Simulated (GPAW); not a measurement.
Two runs on Ga2AsP (R3m).

```xyz
4
Lattice="1.9651 1.1346 6.4173 -1.9651 1.1346 6.4173 0.0000 -2.2691 6.4173" Properties=species:S:1:pos:R:3 pbc="T T T"
Ga    0.0000    0.0000   19.2047
Ga    0.0000    0.0000    9.6739
P     0.0000    0.0000   12.0324
As    0.0000    0.0000    2.4052
```

The cell and positions are those that the Materials Project relaxed with its own functionals (PBE, PBE+U or r2SCAN), kept fixed.

The first (GPAW, G0W0 on LDA, PAW, 4×4×4 mesh, 90 bands, screening to 60 eV, Godby-Needs plasmon pole) moved the gap on the mesh from 0.86 eV to 1.93 eV.

**Question.** What gap does the second give (GPAW, G0W0 on LDA, extrapolated in the cutoff, PAW, 4×4×4 mesh, screening to 100 eV, Godby-Needs plasmon pole)?

2.03 eV, that is +0.10 eV from the first. 

These stock PAW sets were not made for GW; the filled d or f shell of As and Ga lies in the frozen core, which bears on start and correction.

In the G0W0, extrapolated in the cutoff run levels were corrected at 1 k point alone, so a gap called «on the mesh» is the least over those, and an edge elsewhere would be missed.

Measured cost of this study's runs, whether or not they are used above (GPAW, LDA, Ga2AsP, 4 atoms, cutoff 450 eV), all on 4 MPI ranks of Arm Neoverse V2, shared host:

| run | k-mesh | bands | screening cutoff | frequencies | wall time |
| --- | --- | --- | --- | --- | --- |
| SCF | 8×8×8 | – | – | – | 20 s |
| states at fixed density | 4×4×4 | 204 | – | – | 33 s |
| G0W0 | 4×4×4 | 90 | 60 eV | plasmon pole | 69 s |
| G0W0 | 4×4×4 | – | 100 eV | plasmon pole | 3.6 min |

Each time is that of one step. Some steps read the files of earlier runs, which need not all be listed here.

[Paths, hosts, dates, memory and timing lines, banners, echoed tables and standing remarks are left out of the program output.]

[Logs are printed without paths, hosts, clocks, repeated set-up lines and the standing remarks that a program may print on its own settings, such as how far it seeks lower states.]

[Runs of the session that timed out or met a known fault of the program may be left out.]

[Hosts, paths, dates, database ids (printed as entryN), source tags and the programs' standing remarks are cut or masked in the printed files.]
